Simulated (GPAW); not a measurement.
Entries from a set of simulations; values are calculated unless marked as measured.

```xyz
3
Lattice="0.000 3.488 3.488 3.488 0.000 3.488 3.488 3.488 0.000" Properties=species:S:1:pos:R:3 pbc="T T T" subject="SrCl2: optical spectrum from first principles" method="DFT, PBE, plane-wave PAW (GPAW data sets), scalar-relativistic, RPA, optical limit (and 2 further levels or steps)" program="GPAW 26.7.0" settings_of_one_run="response mesh 8×8×8, line width 0.15 eV, local field cutoff 60 eV, cutoff 500 eV, RPA kernel" cost="3 runs, 2.1 min in all on 1 thread of Arm Neoverse V1, shared host (the runs of this entry)" notes="Excitons and phonon-assisted transitions are missing; PBE gaps are as a rule too small, which pulls the onset down and ε∞ up. Distinct maxima of Im ε, read by a parabola through the highest points, lie at 7.66 eV (4.9), 9.72 eV (3.0), 11.73 eV (1.7) and 13.03 eV (1.5)." electronic_dielectric_constant_eps_infinity_mean_over_x_y_and_z_by_symmetry_where_fewer_were_run_rpa="2.72" main_peak_of_im_epsilon_first_axis="7.66 eV"
Sr    0.000    0.000    0.000
Cl    5.233    5.233    5.233
Cl    1.744    1.744    1.744
```

[Machine, clock and banner lines and Python warnings are left out of the logs.]

[Logs are printed without paths, hosts, clocks, repeated set-up lines and the standing remarks that a program may print on its own settings, such as how far it seeks lower states.]

[Hosts, paths, dates, database ids (printed as entryN), source tags and the programs' standing remarks are cut or masked in the printed files.]
